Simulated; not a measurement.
## MgS (F-43m): H_S, q = 0

One charge state (0) of a hydrogen on a lattice site in MgS (F-43m), run in a cell of 54 host atoms with 1 S taken out and 1 H put in.

Calculated with an electronic-structure code; plane-wave PAW DFT, r2SCAN; relaxation and single points of a defect supercell.

## Step 1: Set-up

The cell holds 54 atoms: 27 Mg, 26 S and 1 H. Cell: a = 12.014 Å, b = 12.014 Å, c = 12.014 Å, α = 60.0°, β = 60.0°, γ = 60.0°. It derives from MgS (space group F-43m). Nearest the centre at fractional (0.417, 0.417, 0.417): H28 at 0.00 Å, Mg29 at 2.45 Å, Mg45 at 2.45 Å, Mg33 at 2.45 Å, Mg27 at 2.45 Å, S16 at 4.00 Å, S24 at 4.00 Å, S12 at 4.00 Å.

Structure file:

```xyz
54
Lattice="0.0000 8.4952 8.4952 8.4952 0.0000 8.4952 8.4952 8.4952 0.0000" Properties=species:S:1:pos:R:3 pbc="T T T"
Mg    0.0000    0.0000    0.0000
S     1.4159    1.4159    1.4159
Mg    2.8317    2.8317    0.0000
S     4.2476    4.2476    1.4159
Mg    5.6634    5.6634    0.0000
S     7.0793    7.0793    1.4159
Mg    2.8317    0.0000    2.8317
S     4.2476    1.4159    4.2476
Mg    5.6634    2.8317    2.8317
S     7.0793    4.2476    4.2476
Mg    8.4952    5.6634    2.8317
S     9.9110    7.0793    4.2476
Mg    5.6634    0.0000    5.6634
S     7.0793    1.4159    7.0793
Mg    8.4952    2.8317    5.6634
S     9.9110    4.2476    7.0793
Mg   11.3269    5.6634    5.6634
S    12.7427    7.0793    7.0793
Mg    0.0000    2.8317    2.8317
S     1.4159    4.2476    4.2476
Mg    2.8317    5.6634    2.8317
S     4.2476    7.0793    4.2476
Mg    5.6634    8.4952    2.8317
S     7.0793    9.9110    4.2476
Mg    2.8317    2.8317    5.6634
S     4.2476    4.2476    7.0793
Mg    5.6634    5.6634    5.6634
H     7.0793    7.0793    7.0793
Mg    8.4952    8.4952    5.6634
S     9.9110    9.9110    7.0793
Mg    5.6634    2.8317    8.4952
S     7.0793    4.2476    9.9110
Mg    8.4952    5.6634    8.4952
S     9.9110    7.0793    9.9110
Mg   11.3269    8.4952    8.4952
S    12.7427    9.9110    9.9110
Mg    0.0000    5.6634    5.6634
S     1.4159    7.0793    7.0793
Mg    2.8317    8.4952    5.6634
S     4.2476    9.9110    7.0793
Mg    5.6634   11.3269    5.6634
S     7.0793   12.7427    7.0793
Mg    2.8317    5.6634    8.4952
S     4.2476    7.0793    9.9110
Mg    5.6634    8.4952    8.4952
S     7.0793    9.9110    9.9110
Mg    8.4952   11.3269    8.4952
S     9.9110   12.7427    9.9110
Mg    5.6634    5.6634   11.3269
S     7.0793    7.0793   12.7427
Mg    8.4952    8.4952   11.3269
S     9.9110    9.9110   12.7427
Mg   11.3269   11.3269   11.3269
S    12.7427   12.7427   12.7427
```

Known beforehand: the electronic dielectric constant, 4.14, and the static one, 6.73, computed on the host (DFPT, PBEsol, on the r2SCAN cell), and a cell off the functional's own equilibrium shifts the ionic part.

The cell's shortest repeat is 12.0 Å.

The run is spin-polarised, with the moment locked to 1 μB.

## Step 2: Relaxation, r2SCAN

Each atom starts 0.05 Å or so off its site in a random direction: a symmetric start keeps its symmetry, and would miss off-centre moves and Jahn–Teller distortions. Forces are taken at one point at (¼, ¼, ¼). The electron count is odd, so at least one spin is unpaired; this run locks the moment at 1 μB.

Contents of q0_M1.relax/input.yaml:

```yaml
crystal:
  lattice:
    - [0.0, 2.83172021, 2.83172021]
    - [2.83172021, 0.0, 2.83172021]
    - [2.83172021, 2.83172021, 0.0]
  atoms:
    - { symbol: Mg, position: [0.0, 0.0, 0.0] }
    - { symbol: S, position: [0.25, 0.25, 0.25] }
  supercell: [3, 3, 3]
  defects: [{ substitution: { at: 27, symbol: H } }]
basis:
  ecutwfc: 500
  xc_grid: 2
hamiltonian:
  xc: r2scan
  pseudopotentials: { kind: paw, paw: { folder: soft_1 } }
kpoints:
  mp_grid: { grid: [1, 1, 1], shift: [0.25, 0.25, 0.25] }
magnetization:
  spin_polarized: true
  initial_magnetization: 1
  spin_locking: { lock_magnetization: hard }
scf:
  occupations: { method: fixed }
  max_iter: 60
output:
  forces: true
  charged_corrections: { epsilon: 4.14, static_epsilon: 6.73 }
relax:
  f_tol: 0.02
  max_steps: 80
  random_displacement: { amplitude: 0.05, seed: 2353 }
checkpoint:
  write: "../q0_M1.relax.run"
  compress: false
  write_wavefunctions: true
  write_every: 100000
```

Launch:

```console
> dft run input.yaml --threads 4 --pin off --max-ram 15073MiB --backend cpu --events-out ev --progress --plain --runs-dir out
```

Numbers of over 12 decimals in the logs are rounded to 6 here.

What it wrote:

```text
[... repeated set-up lines and file paths are left out, and long positions are rounded to six places ...]
Warning: This run holds its total moment fixed (magnetization.spin_locking.lock_magnetization: hard) and mixes its density by anderson or broyden (scf.mixing.algorithm, typed or taken by auto). [...]
Engine: dft, aarch64-unknown-linux-gnu
Pseudopotentials: kind: paw
Pseudopotential: Mg, paw, valence charge 10, recommended cutoff 500 eV (meta_gga), soft_1/Mg.paw
Pseudopotential: S, paw, valence charge 6, recommended cutoff 500 eV (meta_gga), soft_1/S.paw
Pseudopotential: H, paw, valence charge 1, recommended cutoff 500 eV (meta_gga), soft_1/H.paw
Functional definition: r2SCAN
  parameter k0 = 0.174
  parameter k1 = 0.065
  parameter a1 = 4.9479
  exchange = r2scan_x(k0 = k0, k1 = k1, a1 = a1)
  correlation = r2scan_c
Crystal: 54 atoms, lattice volume = 1226.153 Å³
Basis set: ecut = 500 eV, 30923 PW (Γ), exchange–correlation on 180×180×180 points (8 copies of the dense FFT grid, shifted against one another)
Bands: 268, of which v1, the nominal top of the filled ones, is band 214 counted from 1 (213 counted from 0)
Symmetry: 1 space group operations
k-points: 1
Non-local potential: Mg, projectors of the file, l = 0: 3, l = 1: 2, l = 2: 1
Non-local potential: S, projectors of the file, l = 0: 2, l = 1: 2, l = 2: 1
Non-local potential: H, projectors of the file, l = 0: 2, l = 1: 1
PAW form: soft (Blöchl's): semilocal exchange-correlation on the pseudo side does not see the compensation charge
PAW frozen core: Mg, regenerated for the run's functional (the file was generated under x = pbe(κ = 0.804, μ = 0.219515), c = pbe(β = 0.066725))
PAW frozen core: S, regenerated for the run's functional (the file was generated under x = pbe(κ = 0.804, μ = 0.219515), c = pbe(β = 0.066725))
PAW one-centre angular grid: Mg, 302 points (default); XC on 224 Gauss nodes
PAW one-centre angular grid: S, 302 points (default); XC on 160 Gauss nodes
PAW one-centre angular grid: H, 302 points (default); XC on 160 Gauss nodes
Initial density: superposition of atomic densities (chi_scale 0.1, normalization cell, long waves kept (reshape's long-wave potential 0.18 eV rms))
Starting moments: Σ|m| = 1 μB on 54 of 54 sites
Initial wavefunctions: pseudopotential atomic-orbital guess
Functional: x = r2scan, c = r2scan; τ floored in thin density (d = 2e-4 eV/Å³)
SCF iter   1: F=—  HF=-75659.455524 eV  |F-HF|=—  |Δ(HF+E_count)|=         —  Δρ=2.12e-2 (↑1.92e-2 ↓2.12e-2)  dr2=1.78e1  dr2_τ=9.81e-2  dr2_m=2.50e-2  M=1.000 μB ∫|m|=1.001 μB  β_m=1.20  ethr=3.10e-3  ⟨swp⟩=5.0  Hψ=1554  notcnv=0  defer=98
preconditioner: auto → Resta (q_TF=auto, 2.288 Å⁻¹)  ε∞=3.7  [insulator: Δε(μ)=0.329 eV  Ē_g=8.186 eV  n_scr=258 (ndim 8)  ℏωp=13.4 eV  f_vac=0.000  ε∞_Penn≈3.7]
spin=Collinear: Resta preconditioning applied to the charge; magnetization (m = ρ↑ − ρ↓) channel mixes plain (no charge-response kernel on spin).
SCF iter   2: F=—  HF=-75659.815796 eV  |F-HF|=—  |Δ(HF+E_count)|=   3.60e-1  Δρ=1.44e-2 (↑1.44e-2 ↓1.40e-2)  dr2=9.54e0  dr2_τ=3.13e-2  dr2_m=3.70e-3  M=1.000 μB ∫|m|=1.069 μB  β_m=1.20  ethr=3.10e-3  ⟨swp⟩=2.5  Hψ=766  notcnv=0  defer=102  κ⁻¹=1.0e0(r=1)
SCF iter   3: F=—  HF=-75661.266349 eV  |F-HF|=—  |Δ(HF+E_count)|=    1.45e0  Δρ=4.14e-3 (↑4.00e-3 ↓4.14e-3)  dr2=8.43e-1  dr2_τ=1.16e-2  dr2_m=1.35e-2  M=1.000 μB ∫|m|=1.222 μB  β_m=1.20  ethr=2.24e-3  ⟨swp⟩=3.5  Hψ=1327  notcnv=0  defer=102  κ⁻¹=3.8e-2(r=2)
SCF iter   4: F=—  HF=-75661.720047 eV  |F-HF|=—  |Δ(HF+E_count)|=   4.54e-1  Δρ=2.87e-3 (↑2.38e-3 ↓2.87e-3)  dr2=2.45e-1  dr2_τ=1.65e-3  dr2_m=2.31e-3  M=1.000 μB ∫|m|=1.134 μB  β_m=1.20  ethr=1.97e-4  ⟨swp⟩=3.0  Hψ=679  notcnv=0  defer=105  κ⁻¹=1.3e-2(r=3)
SCF iter   5: F=—  HF=-75661.752660 eV  |F-HF|=—  |Δ(HF+E_count)|=   3.26e-2  Δρ=1.34e-3 (↑1.34e-3 ↓1.09e-3)  dr2=7.02e-2  dr2_τ=3.31e-4  dr2_m=1.08e-3  M=1.000 μB ∫|m|=1.104 μB  β_m=1.20  ethr=5.74e-5  ⟨swp⟩=3.0  Hψ=833  notcnv=0  defer=105  κ⁻¹=4.7e-3(r=4)
SCF iter   6: F=—  HF=-75661.774206 eV  |F-HF|=—  |Δ(HF+E_count)|=   2.15e-2  Δρ=5.02e-4 (↑5.02e-4 ↓4.32e-4)  dr2=1.56e-2  dr2_τ=6.13e-5  dr2_m=2.03e-4  M=1.000 μB ∫|m|=1.101 μB  β_m=1.20  ethr=1.64e-5  ⟨swp⟩=3.0  Hψ=841  notcnv=0  defer=105  κ⁻¹=7.8e-4(r=5)
SCF iter   7: F=—  HF=-75661.778182 eV  |F-HF|=—  |Δ(HF+E_count)|=   3.98e-3  Δρ=3.60e-4 (↑3.60e-4 ↓3.35e-4)  dr2=1.03e-2  dr2_τ=3.35e-5  dr2_m=1.90e-5  M=1.000 μB ∫|m|=1.105 μB  β_m=1.20  ethr=3.66e-6  ⟨swp⟩=3.0  Hψ=606  notcnv=0  defer=105  κ⁻¹=1.0e-4(r=6)
SCF iter   8: F=—  HF=-75661.780334 eV  |F-HF|=—  |Δ(HF+E_count)|=   2.15e-3  Δρ=1.57e-4 (↑1.46e-4 ↓1.57e-4)  dr2=2.97e-3  dr2_τ=3.51e-6  dr2_m=1.90e-5  M=1.000 μB ∫|m|=1.109 μB  β_m=1.20  ethr=2.41e-6  ⟨swp⟩=3.0  Hψ=847  notcnv=0  defer=105  κ⁻¹=2.5e-5(r=7)
SCF iter   9: F=—  HF=-75661.781165 eV  |F-HF|=—  |Δ(HF+E_count)|=   8.31e-4  Δρ=9.22e-5 (↑7.88e-5 ↓9.22e-5)  dr2=8.94e-4  dr2_τ=1.53e-6  dr2_m=5.48e-6  M=1.000 μB ∫|m|=1.106 μB  β_m=1.20  ethr=6.96e-7  ⟨swp⟩=2.5  Hψ=771  notcnv=0  defer=105  κ⁻¹=1.5e-5(r=8)
SCF iter  10: F=—  HF=-75661.781310 eV  |F-HF|=—  |Δ(HF+E_count)|=   1.45e-4  Δρ=3.49e-5 (↑3.27e-5 ↓3.49e-5)  dr2=9.01e-5  dr2_τ=3.02e-7  dr2_m=4.42e-6  M=1.000 μB ∫|m|=1.104 μB  β_m=1.20  ethr=2.09e-7  ⟨swp⟩=3.0  Hψ=848  notcnv=0  defer=105  κ⁻¹=5.8e-6(r=8)
SCF iter  11: F=—  HF=-75661.781358 eV  |F-HF|=—  |Δ(HF+E_count)|=   4.77e-5  Δρ=2.47e-5 (↑2.47e-5 ↓2.09e-5)  dr2=5.22e-5  dr2_τ=7.91e-8  dr2_m=9.25e-7  M=1.000 μB ∫|m|=1.105 μB  β_m=1.20  ethr=2.11e-8  ⟨swp⟩=3.5  Hψ=856  notcnv=0  defer=105  κ⁻¹=2.9e-5(r=8)
SCF iter  12: F=—  HF=-75661.781363 eV  |F-HF|=—  |Δ(HF+E_count)|=   4.77e-6  Δρ=2.01e-5 (↑2.01e-5 ↓1.52e-5)  dr2=2.33e-5  dr2_τ=6.70e-8  dr2_m=5.76e-7  M=1.000 μB ∫|m|=1.105 μB  β_m=1.20  ethr=1.22e-8  ⟨swp⟩=4.0  Hψ=1033  notcnv=0  defer=105  κ⁻¹=3.0e-5(r=8)
SCF iter  13: F=—  HF=-75661.781368 eV  |F-HF|=—  |Δ(HF+E_count)|=   4.93e-6  Δρ=1.45e-5 (↑1.45e-5 ↓1.33e-5)  dr2=1.12e-5  dr2_τ=5.23e-8  dr2_m=2.03e-7  M=1.000 μB ∫|m|=1.105 μB  β_m=1.20  ethr=5.46e-9  ⟨swp⟩=3.0  Hψ=853  notcnv=0  defer=105  κ⁻¹=3.7e-5(r=8)
SCF iter  14: F=—  HF=-75661.781370 eV  |F-HF|=—  |Δ(HF+E_count)|=   2.33e-6  Δρ=6.82e-6 (↑6.82e-6 ↓6.81e-6)  dr2=2.11e-6  dr2_τ=1.17e-8  dr2_m=1.34e-7  M=1.000 μB ∫|m|=1.105 μB  β_m=1.20  ethr=2.34e-9  ⟨swp⟩=5.0  Hψ=1557  notcnv=0  κ⁻¹=9.8e-5(r=8)
SCF iter  15: F=-75661.781369 eV  HF=-75661.781369 eV  |F-HF|=4.02e-7  |Δ(HF+E_count)|=   5.44e-7  Δρ=3.45e-6 (↑3.45e-6 ↓3.12e-6)  dr2=9.12e-7  dr2_τ=1.95e-9  dr2_m=3.71e-8  M=1.000 μB ∫|m|=1.105 μB  ethr=4.95e-10  ⟨swp⟩=3.5  Hψ=1131  notcnv=0
[...]
relax step  11: F+E_penalty+E_count = -75662.99682393 eV  Δ(F+E_penalty+E_count) = -2.670e-3 eV  max|allowed force component| = 1.215e-2 eV/Å  Δτ_max = 0.0352 Å  (10 SCF iters, accepted)
SCF iter   1: F=—  HF=-75662.992357 eV  |F-HF|=—  |Δ(HF+E_count)|=         —  Δρ=3.36e-4 (↑3.36e-4 ↓3.29e-4)  dr2=3.06e-3  dr2_τ=1.92e-3  dr2_m=3.30e-5  M=1.000 μB ∫|m|=1.092 μB  β_m=1.20  ethr=7.16e-6  ⟨swp⟩=6.0  Hψ=1384  notcnv=0  defer=105
SCF iter   2: F=—  HF=-75662.996164 eV  |F-HF|=—  |Δ(HF+E_count)|=   3.81e-3  Δρ=2.50e-4 (↑2.50e-4 ↓2.47e-4)  dr2=1.82e-3  dr2_τ=2.19e-5  dr2_m=1.39e-6  M=1.000 μB ∫|m|=1.091 μB  β_m=1.20  ethr=7.18e-7  ⟨swp⟩=2.5  Hψ=1003  notcnv=0  defer=105  κ⁻¹=1.0e0(r=1)
SCF iter   3: F=—  HF=-75662.996497 eV  |F-HF|=—  |Δ(HF+E_count)|=   3.33e-4  Δρ=1.18e-4 (↑1.14e-4 ↓1.18e-4)  dr2=4.53e-4  dr2_τ=4.68e-6  dr2_m=1.05e-6  M=1.000 μB ∫|m|=1.091 μB  β_m=1.20  ethr=4.25e-7  ⟨swp⟩=2.0  Hψ=870  notcnv=0  defer=102  κ⁻¹=2.1e-1(r=2)
SCF iter   4: F=—  HF=-75662.996674 eV  |F-HF|=—  |Δ(HF+E_count)|=   1.78e-4  Δρ=2.61e-5 (↑2.06e-5 ↓2.61e-5)  dr2=3.78e-5  dr2_τ=1.32e-7  dr2_m=4.10e-7  M=1.000 μB ∫|m|=1.091 μB  β_m=1.20  ethr=1.06e-7  ⟨swp⟩=2.0  Hψ=868  notcnv=0  defer=97  κ⁻¹=6.1e-3(r=3)
SCF iter   5: F=—  HF=-75662.997214 eV  |F-HF|=—  |Δ(HF+E_count)|=   5.40e-4  Δρ=1.54e-5 (↑1.54e-5 ↓1.21e-5)  dr2=9.42e-6  dr2_τ=5.46e-8  dr2_m=1.87e-7  M=1.000 μB ∫|m|=1.091 μB  β_m=1.20  ethr=8.85e-9  ⟨swp⟩=2.5  Hψ=732  notcnv=0  defer=95  κ⁻¹=2.1e-3(r=4)
SCF iter   6: F=—  HF=-75662.997217 eV  |F-HF|=—  |Δ(HF+E_count)|=   2.11e-6  Δρ=7.21e-6 (↑5.74e-6 ↓7.21e-6)  dr2=1.94e-6  dr2_τ=1.23e-8  dr2_m=5.37e-8  M=1.000 μB ∫|m|=1.091 μB  β_m=1.20  ethr=2.21e-9  ⟨swp⟩=2.5  Hψ=708  notcnv=0  defer=95  κ⁻¹=6.9e-4(r=5)
SCF iter   7: F=—  HF=-75662.997218 eV  |F-HF|=—  |Δ(HF+E_count)|=   1.31e-6  Δρ=2.85e-6 (↑2.85e-6 ↓2.73e-6)  dr2=3.96e-7  dr2_τ=1.98e-9  dr2_m=2.70e-9  M=1.000 μB ∫|m|=1.091 μB  β_m=1.20  ethr=4.54e-10  ⟨swp⟩=2.5  Hψ=815  notcnv=0  defer=95  κ⁻¹=6.4e-5(r=6)
SCF iter   8: F=—  HF=-75662.997218 eV  |F-HF|=—  |Δ(HF+E_count)|=   2.96e-7  Δρ=1.54e-6 (↑1.54e-6 ↓1.41e-6)  dr2=8.48e-8  dr2_τ=4.57e-10  dr2_m=1.23e-9  M=1.000 μB ∫|m|=1.091 μB  β_m=1.20  ethr=2.34e-11  ⟨swp⟩=4.5  Hψ=1558  notcnv=0  κ⁻¹=2.1e-5(r=7)
SCF iter   9: F=-75662.997218 eV  HF=-75662.997218 eV  |F-HF|=9.08e-9  |Δ(HF+E_count)|=   8.18e-8  Δρ=7.01e-7 (↑6.23e-7 ↓7.01e-7)  dr2=1.27e-8  dr2_τ=8.71e-11  dr2_m=1.68e-10  M=1.000 μB ∫|m|=1.091 μB  ethr=1.98e-11  ⟨swp⟩=4.0  Hψ=1479  notcnv=0
SCF 12 converged in 9 iterations: F = -75662.997218 eV  dr2 = 1.27e-8
relax step  12: F+E_penalty+E_count = -75662.99721821 eV  Δ(F+E_penalty+E_count) = -3.943e-4 eV  max|allowed force component| = 8.691e-3 eV/Å  Δτ_max = 0.0273 Å  (9 SCF iters, accepted)
NSCF: frozen V_eff on 1 k-points
the band table was solved once a step of the walk had ended and its energy, with any forces and stress, was formed, with the checks that follow a solve (2571 applications of the Hamiltonian). They found nothing against the state; [...]
iter 1 solved again at ethr=3.00e-12 eV; its pass at ethr=3.10e-3 eV (dr2=1.28e-8 eV) is discarded
SCF iter   1: F=—  HF=-75662.997218 eV  |F-HF|=—  |Δ(HF+E_count)|=         —  Δρ=7.01e-7 (↑6.23e-7 ↓7.01e-7)  dr2=1.28e-8  dr2_τ=8.71e-11  dr2_m=1.67e-10  M=1.000 μB ∫|m|=1.091 μB  β_m=1.20  ethr=3.00e-12  ⟨swp⟩=1.0  Hψ=1494  notcnv=0
SCF iter   2: F=-75662.997218 eV  HF=-75662.997218 eV  |F-HF|=6.64e-9  |Δ(HF+E_count)|=   3.81e-9  Δρ=4.93e-7 (↑4.93e-7 ↓4.78e-7)  dr2=7.52e-9  dr2_τ=4.19e-11  dr2_m=8.15e-12  M=1.000 μB ∫|m|=1.091 μB  ethr=2.99e-12  ⟨swp⟩=3.0  Hψ=973  notcnv=0
SCF 13 converged in 2 iterations: F = -75662.997218 eV  dr2 = 7.52e-9
NSCF: frozen V_eff on 1 k-points
the band table was solved once a step of the walk had ended and its energy, with any forces and stress, was formed, with the checks that follow a solve (1783 applications of the Hamiltonian). They found nothing against the state; [...]
SCF converged after 2 iterations
Stability not checked: this state was not tested for a lower state beside it, because the mixer in use, unlike msr1, does not test its closes by its own steps (another_mixer; see scf.mixing.algorithm and scf.lower_state_search)
Magnetization: 1.0000 μB (214.0000 up, 213.0000 down)
Absolute magnetization: 1.0871 μB (∫|ρ↑−ρ↓|, with the PAW one-centre terms)
Spin contamination: 0.0044 ħ² per cell (⟨S²⟩ above its minimum at these occupations)
Per-site moments (μB) at R_I (Å): [(2.5018264205046936e-5, 1.010882), (0.000280595, 1.011481), (0.00221889, 1.011966), [... 51 left out ...]
Free energy (F): -75662.997218 eV
Harris-Foulkes:  -75662.997218 eV  (|F-HF|=6.64e-9)
Internal energy: -75662.997218 eV  (E = F + TS)
E sigma→0 (E₀):  -75662.997218 eV
Fermi energy:    5.295904 (↑ 5.295904, ↓ 2.666108) eV
--- Per-component energies (eV) ---
  E_band       = -10518.789308
  E_kinetic    = 4677.268125
  E_local      = -53673.144653  (includes V_loc(G=0)·N_el)
  E_nonlocal   = 6157.481675
  E_hartree    = 18672.202257
  E_xc         = -2894.206347
  E_vxc        = -3335.952634  (∫ρ·V_xc dr)
  E_paw        = -24277.836308  (= ΣΔE_a)
  E_vpaw       = -1863.144953  (= ΣTr[D̂ρ^β])
  E_aug_tail   = -0.000635  (compensation charges beyond the density's cutoff)
  E_vtau       = 174.299268  (kinetic-family band-sum trace: ∫τ·v_τ [+ j·A + Jᵃ·Aᵃ] dr)
  E_ewald      = -24321.199781
  E_core_change = -3.561552  (= ΣΔE_core)
  E_smearing   = -0.000000  (= −TS)
  E_closure    = 0.000000  (closes the sum)
  Σ components = -75662.997218   (vs F -75662.997218, Δ=0.00e0)
--- Forces (eV/Å), atoms counted from 1 ---
  atom   1  Mg    -0.00027986    -0.00037008     0.00124951
  atom   2  S     -0.00111775    -0.00197060     0.00067081
  [... 9 atoms left out ...]
  atom  12  S      0.00669496     0.00448547     0.00068892
  [... 3 atoms left out ...]
  atom  16  S      0.00427854     0.00063122    -0.00257331
  [... 7 atoms left out ...]
  atom  24  S      0.00201624     0.00893568    -0.00075928
  [... 2 atoms left out ...]
  atom  27  Mg     0.00000135     0.00016108     0.00286665
  atom  28  H     -0.00037237     0.00080458     0.00719128
  atom  29  Mg    -0.00579090    -0.00646268     0.00217322
  atom  30  S     -0.00073381    -0.00290599    -0.00331815
  [... 1 atom left out ...]
  atom  32  S     -0.00536643     0.00445974    -0.00066255
  atom  33  Mg     0.00488686    -0.00630076     0.00000154
  [... 11 atoms left out ...]
  atom  45  Mg    -0.00570540     0.00374250    -0.00117768
  [... 9 atoms left out ...]
  max |Σ_I F_I| component: 1.75e-2 eV/Å
--- Band table (eV) ---
  k-point 0 ↑: bands = ["-74.1108", "-74.1095", "-73.9992", "-73.9854", [... 260 left out ...] "10.9346", "10.9528", "10.9959", "11.0628"]
  k-point 0 ↓: bands = ["-74.0896", "-74.0884", "-73.9985", "-73.9845", [... 260 left out ...] "10.9482", "10.9756", "11.0428", "11.0897"]
--- Relaxed structure (12 steps of the walk, 10 accepted, 0 SCFs on fresh bases) ---
  F+E_penalty+E_count = -75662.99721821 eV   max|allowed force component| = 8.691e-3 eV/Å
  atoms:
    - { symbol: Mg, position: [0.001089, 0.001738, -0.001485] }
    - { symbol: S, position: [0.083963, 0.084735, 0.082810] }
    [... 9 atoms left out ...]
    - { symbol: S, position: [0.079517, 0.419819, 0.749004] }
    [... 3 atoms left out ...]
    - { symbol: S, position: [0.098358, 0.746108, 0.411454] }
    [... 7 atoms left out ...]
    - { symbol: S, position: [0.418999, 0.080272, 0.749048] }
    [... 2 atoms left out ...]
    - { symbol: Mg, position: [0.325223, 0.326091, 0.353371] }
    - { symbol: H, position: [0.351862, 0.352899, 0.477845] }
    - { symbol: Mg, position: [0.328008, 0.328741, 0.655432] }
    - { symbol: S, position: [0.413017, 0.413566, 0.742883] }
    [... 1 atom left out ...]
    - { symbol: S, position: [0.420102, 0.752479, 0.078360] }
    - { symbol: Mg, position: [0.354811, 0.660914, 0.327184] }
    [... 11 atoms left out ...]
    - { symbol: Mg, position: [0.660253, 0.355777, 0.327054] }
    [... 9 atoms left out ...]
```

It took 11 min on 4 threads of Arm Neoverse V2, shared host; peak memory 4.9 GiB.

Relaxation path:

| step | energy less that of the first step (eV) | largest force component (eV/Å) |
| --- | --- | --- |
| 1 | 0.0000 | 0.5825 |
| 2 | -0.6620 | 0.5695 |
| 3 | -0.8696 | 0.5987 |
| 4 | -0.9909 | 0.3013 |
| 5 | -1.0742 | 0.2088 |
| 6 | -1.1493 | 0.1604 |
| 7 | -1.1937 | 0.1282 |
| 8 | -1.1701 | 0.4313 |
| 9 | -1.2128 | 0.0323 |
| 10 | -1.2110 | 0.0857 |
| 11 | -1.2155 | 0.0121 |
| 12 | -1.2158 | 0.0087 |

Relaxation steps 8, 10 were tried and not accepted.

The atoms that moved most (Å, from the sites as typed, ahead of the random displacement, the mean shift of all atoms taken out):

| atom | dx | dy | dz | length |
| --- | --- | --- | --- | --- |
| H28 | -0.026 | -0.028 | -1.094 | 1.094 |
| Mg45 | 0.133 | -0.105 | 0.135 | 0.217 |
| Mg33 | -0.105 | 0.133 | 0.132 | 0.215 |
| Mg29 | -0.138 | -0.138 | -0.086 | 0.214 |
| Mg27 | 0.105 | 0.104 | -0.132 | 0.198 |
| S40 | 0.088 | -0.083 | 0.093 | 0.153 |
| S16 | -0.081 | 0.086 | 0.093 | 0.150 |
| S30 | -0.091 | -0.089 | -0.059 | 0.140 |

The largest force component ends at 0.0087 eV/Å, within the tolerance of 0.02 eV/Å. The energy fell by 1.22 eV, counted from the randomly displaced start.

Neighbours of H28 at the end:

| atom | distance (Å) |
| --- | --- |
| Mg27 | 1.872 |
| Mg29 | 1.890 |
| Mg33 | 3.216 |
| Mg45 | 3.219 |
| S10 | 3.336 |
| S22 | 3.337 |
| S12 | 3.361 |
| S24 | 3.363 |

(Continued in part 2 of 2.)

[Logs are printed without paths, hosts, clocks, repeated set-up lines and the standing remarks that a program may print on its own settings, such as how far it seeks lower states.]

[Hosts, paths, dates, database ids (printed as entryN), source tags and the programs' standing remarks are cut or masked in the printed files.]

[A defect's name tells the site on which it was built; relaxed atoms can leave that site.]

[For some hosts the program warned that the k-mesh of the response run may be too coarse for force constants and the static dielectric constant; such warnings are not shown here.]
